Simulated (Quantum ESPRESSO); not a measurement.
# Calculated records

```json
{"subject": "AlN (F-43m): zone-centre phonons", "lattice_ang": [[-2.1743, 0.0, 2.1743], [0.0, 2.1743, 2.1743], [-2.1743, 2.1743, 0.0]], "atoms": [["Al", 0.0, 0.0, 0.0], ["N", 0.75, 0.75, 0.75]], "method": "DFT LDA, scalar-relativistic, plane waves, GBRV ultrasoft pseudopotentials", "program": "Quantum ESPRESSO 7.5", "settings_of_one_run": "cutoff 55 Ry, 8×8×8 k-mesh, fixed occupations, response threshold 1.00e-18, field response on, q point (0, 0, 0)", "notes": "These are harmonic frequencies at zero temperature: anharmonic shifts and linewidths and thermal expansion are left out. The structure comes from a database and need not be the phase that is stable at ambient conditions.", "results": {"space_group_after_relaxation": "F-43m", "volume_per_atom": "10.3 Å³", "gap_on_the_k_mesh": "3.23 eV", "highest_optical_zone_centre_mode_no_lo_to_term": "667.5 cm⁻¹", "highest_mode_moved_by_the_lo_to_term": "901.9 cm⁻¹", "mean_high_frequency_dielectric_constant": "4.57", "largest_born_charge_in_size_third_of_the_trace": "2.55 e", "mean_static_dielectric_constant": "8.35", "imaginary_optical_modes_at_the_zone_centre_no_q_mesh_in_this_session": "none"}}
```

Measured cost of this study's runs, whether or not they are used above (LDA, AlN, 2 atoms, k-mesh 8×8×8), on shared hosts:

| program | run | cutoff | hardware | runs | wall time |
| --- | --- | --- | --- | --- | --- |
| Quantum ESPRESSO's pw.x | SCF | 55 Ry | 4 MPI ranks of Intel Xeon at 2.60GHz (Ice Lake) | 6 | 2.3 to 3.5 s each |
| Quantum ESPRESSO's pw.x | cell relaxation | 66 Ry | 4 MPI ranks of Intel Xeon at 2.60GHz (Ice Lake) | 1 | 7.7 s |
| Quantum ESPRESSO's ph.x | phonons by linear response | 55 Ry | 4 MPI ranks of Intel Xeon at 2.60GHz (Ice Lake) | 5 | 14 to 15 s each |
| Quantum ESPRESSO's dynmat.x | zone-centre modes, IR and Raman | 55 Ry | 1 thread of Intel Xeon at 2.60GHz (Ice Lake) | 2 | 0.59 s each |

Each time is that of one step. Some steps read the files of earlier runs, which need not all be listed here.

[Host names and launcher messages were left out of these logs when they were recorded.]

[Logs are printed without paths, hosts, clocks, repeated set-up lines and the standing remarks that a program may print on its own settings, such as how far it seeks lower states.]

[Hosts, paths, dates, database ids (printed as entryN), source tags and the programs' standing remarks are cut or masked in the printed files.]
